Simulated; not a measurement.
## MoS2: deformation potentials from strained cells

Wanted: volume and shear deformation potentials of MoS2, with elastic constants from the same runs. The cell was relaxed beforehand at this level; its volume lies 0.3 % over that of the starting entry.

Program: an electronic-structure code. Level of theory: DFT PBEsol, scalar-relativistic, plane waves, PAW; PAW set soft_1. Results are calculated unless marked as measured.

The database entry behind the starting cell differs from later determinations by our own check (about 0.3 % long), so it need not match the best structure at ambient conditions.

## (1) The structure

Symmetry: P6_3/mmc, No. 194, hexagonal system. Conventional cell: a = 3.142 Å, b = 3.142 Å, c = 12.581 Å, α = 90.00°, β = 90.00°, γ = 120.00°. Nearest to Mo lie 6 S at 2.39 Å. S has 3 Mo at 2.39 Å nearest. Farther neighbours and most contacts between anions are not listed.

## (2) Tight relaxation

The runs that follow take small differences, which need a base closer to rest than an ordinary relaxation gives.

The input, input.yaml:

```yaml
crystal:
  lattice:
    - [3.1415003403, 0.0, 0.0]
    - [-1.5707501701, 2.7206191007, 0.0]
    - [0.0, 0.0, 12.5814054223]
  atoms:
    - { symbol: Mo, position: [0.3333333333, 0.6666666667, 0.25] }
    - { symbol: Mo, position: [0.6666666667, 0.3333333333, 0.75] }
    - { symbol: S, position: [0.3333333333, 0.6666666667, 0.6260787885] }
    - { symbol: S, position: [0.6666666667, 0.3333333333, 0.1260787885] }
    - { symbol: S, position: [0.3333333333, 0.6666666667, 0.8739212115] }
    - { symbol: S, position: [0.6666666667, 0.3333333333, 0.3739212115] }
kpoints:
  mp_grid: { grid: [9, 9, 2] }
hamiltonian:
  xc: pbesol
  pseudopotentials: { kind: paw, paw: { folder: soft_1 }, xc_functional: pbe }
scf:
  occupations: { method: fixed }
output:
  forces: true
  stress: true
  eigenvalues: true
relax:
  adjacent_minimum: "off"
  f_tol: 0.001
  max_steps: 60
  cell: { stress_tol: 0.01 }
```

Launch:

```console
$ dft run input.yaml --threads 4 --pin off --max-ram 16384MiB --backend cpu --events-out ev --progress --plain --runs-dir out
```

Numbers of over 12 decimals in the logs are rounded to 6 here.

Log:

```text
Engine: dft, aarch64-unknown-linux-gnu
Pseudopotentials: kind: paw
Pseudopotential: Mo, paw, valence charge 14, recommended cutoff 420 eV (normal), soft_1/Mo.paw
Pseudopotential: S, paw, valence charge 6, recommended cutoff 420 eV (normal), soft_1/S.paw
Functional definition: PBEsol
  exchange = pbesol_x
  correlation = pbesol_c
Crystal: 6 atoms, lattice volume = 107.531 Å³
[...]
- [3.141500, -2.8867554752910934e-11, 0.0]
    - [-1.570750, 2.720619, 0.0]
    - [0.0, 0.0, 12.5814054223]
  atoms:
    - { symbol: Mo, position: [0.333333, 0.666667, 0.250000] }
    - { symbol: Mo, position: [0.666667, 0.333333, 0.750000] }
    - { symbol: S, position: [0.333333, 0.666667, 0.626079] }
    - { symbol: S, position: [0.666667, 0.333333, 0.126079] }
    - { symbol: S, position: [0.333333, 0.666667, 0.873921] }
    - { symbol: S, position: [0.666667, 0.333333, 0.373921] }
[key lines of the parts left out:]
SCF converged after 9 iterations
Free energy (F): -13340.404880 eV
Fermi energy:    10.643479 eV
P = ⅓ Tr σ = 0.0008 GPa (0.008 kbar)
```

Run time: 3.3 s. Hardware: 4 threads of Arm Neoverse V1, shared host; peak memory 0.44 GiB.

Little changed from the start: no atom moved by 0.005 Å and no cell edge by 0.1 %.

This step gave:

* free energy: -13340.4049 eV
* pressure: 8.48e-4 GPa
* energy per atom: -2223.4008 eV
* volume per atom: 17.92 Å³/atom
* VBM k: 0, 0, 0
* CBM k: 0.1111, 0.2222, 0
* gap on the ground-state mesh: 1.061 eV
* direct gap on the ground-state mesh: 1.740 eV

## (3) Curvature at the band edges

Central differences along 13 directions give the curvature at each extremum. Two step lengths are used, which the caption names.

input.yaml, the sections that differ from step 2:

```yaml
scf:
  occupations: { method: gaussian, width: 0.01 }
  n_extra_bands: 12
output:
  eigenvalues: true
  eigenstates:
    kpoints:
      - [0.177422603, 0.177422603, 0.0]
      - [0.181422486, 0.175422662, 0.0]
      - [0.177422603, 0.180886603, 0.0]
      - [0.177422603, 0.177422603, 0.016019143]
      - [0.180250947, 0.178457849, 0.0]
      - [0.180250947, 0.173559014, 0.0]
      - [0.180250947, 0.176008431, 0.011327245]
      - [0.180250947, 0.176008431, -0.011327245]
      [... 204 more points cut here ...]
checkpoint:
  read: start.run
  write: ck
  compress: false
  write_wavefunctions: false
  write_every: 100000
# crystal, kpoints, hamiltonian: as in step 2
# relax: removed
```

Log:

```text
Warning: checkpoint.read: basis.xc_grid differs: saved 2, current 1 (points along each axis for each point of the dense box; where the key is left out runs that use forces, runs that use the stress, dielectric runs by a finite field, finite-displacement phonons, runs of phonons.displacement_patterns under a GGA or a meta-GGA, phonons by method: dfpt, dielectric runs by the response, runs on support functions, runs on [...]
[...]
--- Band table (eV; the first three rows and the last of 24) ---
  k-point 0: bands = [... 22 lower, 8.6019, 9.3316, 9.5111, 10.6435, 12.9221, 12.9221, 12.9418, 12.9418, ... 8 higher]
  k-point 1: bands = [... 22 lower, 8.5860, 8.5860, 10.3508, 10.3508, 12.9278, 12.9278, 12.9278, 12.9278, ... 8 higher]
  k-point 2: bands = [... 22 lower, 8.7120, 9.5255, 9.6011, 10.3307, 12.6723, 12.7099, 12.8023, 12.9148, ... 8 higher]
  k-point 23: bands = [... 22 lower, 7.8432, 7.8432, 10.0317, 10.0317, 11.8515, 11.8515, 13.0273, 13.0273, ... 8 higher]
[key lines of the parts left out:]
SCF converged after 3 iterations
Free energy (F): -13340.404920 eV
Fermi energy:    11.173746 eV
```

Run time: 9.2 s. Hardware: 4 threads; peak memory 0.62 GiB; 36 s of CPU time.

This step gave:

```
gap                             : 0.9691 eV
least direct gap at the extrema : 1.740 eV
```

Principal masses from central differences at 0.008 and 0.03 1/Å; none where several bands meet, where no mass tensor could be fitted or where the gap at the point is too small for a parabola. Band extrema:

```csv
band,point,k1,k2,k3,valleys in the zone,degeneracy,E - E_VBM (eV),direct gap there (eV),m1 (m_e),m2 (m_e),m3 (m_e),DOS mass of one valley (m_e),conductivity mass (m_e),non-parabolicity (1/eV)
conduction,Γ-K 0.53,0.1774,0.1774,0,6,1,0.9691,2.384,0.543,0.545,0.748,0.605,0.598,-
conduction,K,0.3333,0.3333,0,2,2,1.207,1.74,-,-,-,-,-,-
valence,Γ,0,0,0,1,1,0,2.279,0.836,0.836,0.842,0.838,0.838,-
valence,K,0.3333,0.3333,0,2,1,-0.5334,1.74,0.559,0.559,2.23,0.886,0.745,-
```

The refined gap is 0.969 eV, 92 meV under the value on the ground-state mesh, which misses an extremum.

## (4) Strained cell: uniform, +0.5 %

Uniform scaling of the cell gives the volume potentials and the stiffness against it.

The cell differs from the one that the last finished run ended in (a 3.142 → 3.157 Å, b 3.142 → 3.157 Å, c 12.581 → 12.644 Å).

The input, input.yaml:

```yaml
crystal:
  lattice:
    - [3.157207842, 0.0, 0.0]
    - [-1.578603921, 2.7342221962, 0.0]
    - [0.0, 0.0, 12.6443124494]
  atoms:
    - { symbol: Mo, position: [0.3333333333, 0.6666666667, 0.25] }
    - { symbol: Mo, position: [0.6666666667, 0.3333333333, 0.75] }
    - { symbol: S, position: [0.3333333333, 0.6666666667, 0.6260787885] }
    - { symbol: S, position: [0.6666666667, 0.3333333333, 0.1260787885] }
    - { symbol: S, position: [0.3333333333, 0.6666666667, 0.8739212115] }
    - { symbol: S, position: [0.6666666667, 0.3333333333, 0.3739212115] }
kpoints:
  mp_grid: { grid: [6, 6, 2] }
hamiltonian:
  xc: pbesol
  pseudopotentials: { kind: paw, paw: { folder: soft_1 }, xc_functional: pbe }
scf:
  occupations: { method: gaussian, width: 0.01 }
  n_extra_bands: 9
output:
  forces: true
  stress: true
  eigenvalues: true
  eigenstates:
    kpoints:
      - [-0.354845207, 0.177422603, 0.0]
      - [-0.177422603, -0.177422603, 0.0]
      - [-0.177422603, 0.354845207, 0.0]
      - [0.333333333, 0.333333333, 0.0]
      - [0.0, 0.0, 0.0]
  write_potential: true
  volumetric_format: npy
relax:
  adjacent_minimum: "off"
  f_tol: 0.002
  max_steps: 30
```

Log:

```text
[...]
F+E_penalty+E_count = -13340.39896903 eV   max|allowed force component| = 3.505e-4 eV/Å
  atoms:
    - { symbol: Mo, position: [0.333333, 0.666667, 0.25] }
    - { symbol: Mo, position: [0.666667, 0.333333, 0.750000] }
    - { symbol: S, position: [0.333333, 0.666667, 0.627090] }
    - { symbol: S, position: [0.666667, 0.333333, 0.127090] }
    - { symbol: S, position: [0.333333, 0.666667, 0.872910] }
    - { symbol: S, position: [0.666667, 0.333333, 0.372910] }
[key lines of the parts left out:]
SCF converged after 4 iterations
Free energy (F): -13340.398969 eV
Fermi energy:    10.925665 eV
P = ⅓ Tr σ = -0.9826 GPa (-9.826 kbar)
```

The job ended after 3.7 s (4 threads; peak memory 0.42 GiB; 13 s of CPU time).

The steps of the relaxation:

```csv
step,energy less that of the first step (eV),largest force component (eV/Å)
1,0.0000,0.2437
2,-0.0051,0.1085
3,-0.0063,0.0004
4,-0.0063,0.0003
```

Forces are held to the 24 operations that the run works with; a distortion that breaks them can't arise in this run.

The atoms that moved most (Å):

```csv
atom,dx,dy,dz,length
S6,0.000,0.000,-0.013,0.013
S5,0.000,0.000,-0.013,0.013
S4,0.000,0.000,0.013,0.013
S3,0.000,0.000,0.013,0.013
```

Final coordinates:

```xyz
6
Lattice="3.1572 0.0000 0.0000 -1.5786 2.7342 0.0000 0.0000 0.0000 12.6443" Properties=species:S:1:pos:R:3 pbc="T T T"
Mo    0.0000    1.8228    3.1611
Mo    1.5786    0.9114    9.4832
S     0.0000    1.8228    7.9291
S     1.5786    0.9114    1.6070
S     0.0000    1.8228   11.0374
S     1.5786    0.9114    4.7152
```

A gap read on the k-mesh alone can miss the band edges.

From the run's Fermi level; bands 1 to 26 are filled. Levels at the listed points:

```csv
k1,k2,k3,band 24 (eV),band 25 (eV),band 26 (eV),band 27 (eV),band 28 (eV),band 29 (eV)
-0.3548,0.1774,0,-2.076,-1.934,-1.928,0.4886,1.196,1.372
-0.1774,-0.1774,0,-2.076,-1.934,-1.928,0.4886,1.196,1.372
-0.1774,0.3548,0,-2.076,-1.934,-1.928,0.4886,1.196,1.372
0.3333,0.3333,0,-3.168,-1.193,-1.063,0.6224,0.6224,1.51
0,0,0,-1.827,-1.575,-0.4997,1.724,1.724,1.741
```

The pressure is -0.98 GPa.

## (5) Strained cell: uniform, -0.5 %

The same strain reversed: the difference of the two runs gives the linear term.

The cell differs from the one that the last finished run ended in (a 3.157 → 3.126 Å, b 3.157 → 3.126 Å, c 12.644 → 12.518 Å).

input.yaml, as its differences from that of step 4:

```diff
@@ -2,5 +2,5 @@
   lattice:
-    - [3.157207842, 0.0, 0.0]
-    - [-1.578603921, 2.7342221962, 0.0]
-    - [0.0, 0.0, 12.6443124494]
+    - [3.1257928386, 0.0, 0.0]
+    - [-1.5628964193, 2.7070160052, 0.0]
+    - [0.0, 0.0, 12.5184983952]
   atoms:
```

Log:

```text
[...]
Crystal: 6 atoms, lattice volume = 105.926 Å³
Basis set: ecut = 420 eV, 2033 PW (Γ), exchange–correlation on 48×48×180 points (8 copies of the dense FFT grid, shifted against one another)
Bands: 35, of which v1, the nominal top of the filled ones, is band 26 counted from 1 (25 counted from 0)
Symmetry: 24 space group operations
[...]
F+E_penalty+E_count = -13340.39925470 eV   max|allowed force component| = 1.687e-4 eV/Å
  atoms:
    - { symbol: Mo, position: [0.333333, 0.666667, 0.250000] }
    - { symbol: Mo, position: [0.666667, 0.333333, 0.750000] }
    - { symbol: S, position: [0.333333, 0.666667, 0.625027] }
    - { symbol: S, position: [0.666667, 0.333333, 0.125027] }
    - { symbol: S, position: [0.333333, 0.666667, 0.874973] }
    - { symbol: S, position: [0.666667, 0.333333, 0.374973] }
[key lines of the parts left out:]
SCF converged after 4 iterations
Free energy (F): -13340.399255 eV
Fermi energy:    11.346210 eV
P = ⅓ Tr σ = 1.0050 GPa (10.050 kbar)
```

Wall time 3.7 s (4 threads); peak memory 0.42 GiB.

The steps of the relaxation:

```csv
step,energy less that of the first step (eV),largest force component (eV/Å)
1,0.0000,0.2635
2,-0.0060,0.0932
3,-0.0069,0.0002
4,-0.0069,0.0002
```

The run keeps the 24 symmetry operations that it works with, so distortions that break them were not tested.

The atoms that moved most (Å):

```csv
atom,dx,dy,dz,length
S3,0.000,0.000,-0.013,0.013
S5,0.000,0.000,0.013,0.013
S4,0.000,0.000,-0.013,0.013
S6,0.000,0.000,0.013,0.013
```

Final coordinates:

```xyz
6
Lattice="3.1258 0.0000 0.0000 -1.5629 2.7070 0.0000 0.0000 0.0000 12.5185" Properties=species:S:1:pos:R:3 pbc="T T T"
Mo    0.0000    1.8047    3.1296
Mo    1.5629    0.9023    9.3889
S     0.0000    1.8047    7.8244
S     1.5629    0.9023    1.5652
S     0.0000    1.8047   10.9533
S     1.5629    0.9023    4.6941
```

From the run's Fermi level; bands 1 to 26 are filled. Levels at the listed points:

```csv
k1,k2,k3,band 24 (eV),band 25 (eV),band 26 (eV),band 27 (eV),band 28 (eV),band 29 (eV)
-0.3548,0.1774,0,-2.057,-1.887,-1.872,0.4678,1.286,1.495
-0.1774,-0.1774,0,-2.057,-1.887,-1.872,0.4678,1.286,1.495
-0.1774,0.3548,0,-2.057,-1.887,-1.872,0.4678,1.286,1.495
0.3333,0.3333,0,-3.168,-1.138,-0.9815,0.8121,0.8121,1.446
0,0,0,-1.776,-1.675,-0.4823,1.854,1.854,1.876
```

The pressure is 1.00 GPa.

From the first step to the last the energy fell by 0.007 eV, and the largest move was 0.013 Å (S3 and 3 other atoms alike).

## (6) Strained cell: along x, +0.5 %

A stretch along x gives the potentials and stresses for that axis.

The cell differs from the one that the last finished run ended in (a 3.126 → 3.157 Å, b 3.126 → 3.145 Å, c 12.518 → 12.581 Å).

input.yaml, as its differences from that of step 5:

```diff
@@ -2,5 +2,5 @@
   lattice:
-    - [3.1257928386, 0.0, 0.0]
-    - [-1.5628964193, 2.7070160052, 0.0]
-    - [0.0, 0.0, 12.5184983952]
+    - [3.157207842, 0.0, 0.0]
+    - [-1.578603921, 2.7206191007, 0.0]
+    - [0.0, 0.0, 12.5814054223]
   atoms:
```

Log:

```text
[...]
Crystal: 6 atoms, lattice volume = 108.069 Å³
Basis set: ecut = 420 eV, 2091 PW (Γ), exchange–correlation on 48×48×180 points (8 copies of the dense FFT grid, shifted against one another)
Bands: 35, of which v1, the nominal top of the filled ones, is band 26 counted from 1 (25 counted from 0)
Symmetry: 8 space group operations
[...]
F+E_penalty+E_count = -13340.40219221 eV   max|allowed force component| = 1.539e-3 eV/Å
  atoms:
    - { symbol: Mo, position: [0.333382, 0.666765, 0.25] }
    - { symbol: Mo, position: [0.666618, 0.333235, 0.75] }
    - { symbol: S, position: [0.332998, 0.665995, 0.626278] }
    - { symbol: S, position: [0.667002, 0.334005, 0.126278] }
    - { symbol: S, position: [0.332998, 0.665995, 0.873722] }
    - { symbol: S, position: [0.667002, 0.334005, 0.373722] }
[key lines of the parts left out:]
SCF converged after 3 iterations
Free energy (F): -13340.402192 eV
Fermi energy:    11.071981 eV
P = ⅓ Tr σ = -0.4835 GPa (-4.835 kbar)
```

Wall time 5.8 s (4 threads); peak memory 0.45 GiB.

Hardly anything moved in the relaxation; the energy changed by under 0.2 meV an atom.

From the run's Fermi level; bands 1 to 26 are filled. Levels at the listed points:

```csv
k1,k2,k3,band 24 (eV),band 25 (eV),band 26 (eV),band 27 (eV),band 28 (eV),band 29 (eV)
-0.3548,0.1774,0,-2.08,-1.909,-1.909,0.4795,1.222,1.382
-0.1774,-0.1774,0,-2.071,-1.93,-1.926,0.4763,1.22,1.407
-0.1774,0.3548,0,-2.071,-1.93,-1.926,0.4763,1.22,1.407
0.3333,0.3333,0,-3.162,-1.183,-1.044,0.6662,0.6665,1.483
0,0,0,-1.798,-1.605,-0.4885,1.738,1.757,1.767
```

## (7) Strained cell: along x, -0.5 %

The opposite sign, so that central differences cancel the even orders.

The cell differs from the one that the last finished run ended in (a 3.157 → 3.126 Å, b 3.145 → 3.138 Å, γ 120.1 → 119.9°).

input.yaml, as its differences from that of step 6:

```diff
@@ -2,4 +2,4 @@
   lattice:
-    - [3.157207842, 0.0, 0.0]
-    - [-1.578603921, 2.7206191007, 0.0]
+    - [3.1257928386, 0.0, 0.0]
+    - [-1.5628964193, 2.7206191007, 0.0]
     - [0.0, 0.0, 12.5814054223]
```

Log:

```text
[...]
Crystal: 6 atoms, lattice volume = 106.993 Å³
Basis set: ecut = 420 eV, 2059 PW (Γ), exchange–correlation on 48×48×180 points (8 copies of the dense FFT grid, shifted against one another)
Bands: 35, of which v1, the nominal top of the filled ones, is band 26 counted from 1 (25 counted from 0)
Symmetry: 8 space group operations
[...]
F+E_penalty+E_count = -13340.40226981 eV   max|allowed force component| = 1.633e-3 eV/Å
  atoms:
    - { symbol: Mo, position: [0.333298, 0.666595, 0.25] }
    - { symbol: Mo, position: [0.666702, 0.333405, 0.75] }
    - { symbol: S, position: [0.333655, 0.667311, 0.625849] }
    - { symbol: S, position: [0.666345, 0.332689, 0.125849] }
    - { symbol: S, position: [0.333655, 0.667311, 0.874151] }
    - { symbol: S, position: [0.666345, 0.332689, 0.374151] }
[key lines of the parts left out:]
SCF converged after 4 iterations
Free energy (F): -13340.402270 eV
Fermi energy:    11.194429 eV
P = ⅓ Tr σ = 0.4568 GPa (4.568 kbar)
```

The job ended after 6 s (4 threads; peak memory 0.45 GiB; 23 s of CPU time).

No atom moved by 0.005 Å in the relaxation.

From the run's Fermi level; bands 1 to 26 are filled. Levels at the listed points:

```csv
k1,k2,k3,band 24 (eV),band 25 (eV),band 26 (eV),band 27 (eV),band 28 (eV),band 29 (eV)
-0.3548,0.1774,0,-2.051,-1.905,-1.898,0.4796,1.261,1.486
-0.1774,-0.1774,0,-2.059,-1.887,-1.875,0.483,1.264,1.462
-0.1774,0.3548,0,-2.059,-1.887,-1.875,0.483,1.264,1.462
0.3333,0.3333,0,-3.164,-1.144,-0.9985,0.769,0.7694,1.477
0,0,0,-1.806,-1.642,-0.4931,1.811,1.832,1.841
```

## (8) Strained cell: along z, +0.5 %

A stretch along z gives the potentials and stresses for that axis.

The cell differs from the one that the last finished run ended in (a 3.126 → 3.142 Å, c 12.581 → 12.644 Å; other edges change by under 0.2 %).

input.yaml, as its differences from that of step 7:

```diff
@@ -2,5 +2,5 @@
   lattice:
-    - [3.1257928386, 0.0, 0.0]
-    - [-1.5628964193, 2.7206191007, 0.0]
-    - [0.0, 0.0, 12.5814054223]
+    - [3.1415003403, 0.0, 0.0]
+    - [-1.5707501701, 2.7206191007, 0.0]
+    - [0.0, 0.0, 12.6443124494]
   atoms:
```

Log:

```text
[...]
Crystal: 6 atoms, lattice volume = 108.069 Å³
Basis set: ecut = 420 eV, 2095 PW (Γ), exchange–correlation on 48×48×180 points (8 copies of the dense FFT grid, shifted against one another)
Bands: 35, of which v1, the nominal top of the filled ones, is band 26 counted from 1 (25 counted from 0)
Symmetry: 24 space group operations
[...]
F+E_penalty+E_count = -13340.40389015 eV   max|allowed force component| = 1.025e-4 eV/Å
  atoms:
    - { symbol: Mo, position: [0.333333, 0.666667, 0.25] }
    - { symbol: Mo, position: [0.666667, 0.333333, 0.750000] }
    - { symbol: S, position: [0.333333, 0.666667, 0.626668] }
    - { symbol: S, position: [0.666667, 0.333333, 0.126668] }
    - { symbol: S, position: [0.333333, 0.666667, 0.873332] }
    - { symbol: S, position: [0.666667, 0.333333, 0.373332] }
[key lines of the parts left out:]
SCF converged after 4 iterations
Free energy (F): -13340.403890 eV
Fermi energy:    11.047218 eV
P = ⅓ Tr σ = -0.0664 GPa (-0.664 kbar)
```

Run time: 3.6 s. Hardware: 4 threads; peak memory 0.42 GiB; 13 s of CPU time.

From the run's Fermi level; bands 1 to 26 are filled. Levels at the listed points:

```csv
k1,k2,k3,band 24 (eV),band 25 (eV),band 26 (eV),band 27 (eV),band 28 (eV),band 29 (eV)
-0.3548,0.1774,0,-2.059,-1.902,-1.896,0.493,1.238,1.442
-0.1774,-0.1774,0,-2.059,-1.902,-1.896,0.493,1.238,1.442
-0.1774,0.3548,0,-2.059,-1.902,-1.896,0.493,1.238,1.442
0.3333,0.3333,0,-3.172,-1.154,-1.018,0.7237,0.7237,1.505
0,0,0,-1.836,-1.612,-0.5051,1.796,1.796,1.815
```

The relaxation ends 0.4 meV an atom lower, with a largest force component of 1.0e-4 eV/Å.

[end of part 1 of 2]

[Launcher and loader lines and one remark on files are left out of these logs.]

[Logs are printed without paths, hosts, clocks, repeated set-up lines and the standing remarks that a program may print on its own settings, such as how far it seeks lower states.]

[Hosts, paths, dates, database ids (printed as entryN), source tags and the programs' standing remarks are cut or masked in the printed files.]
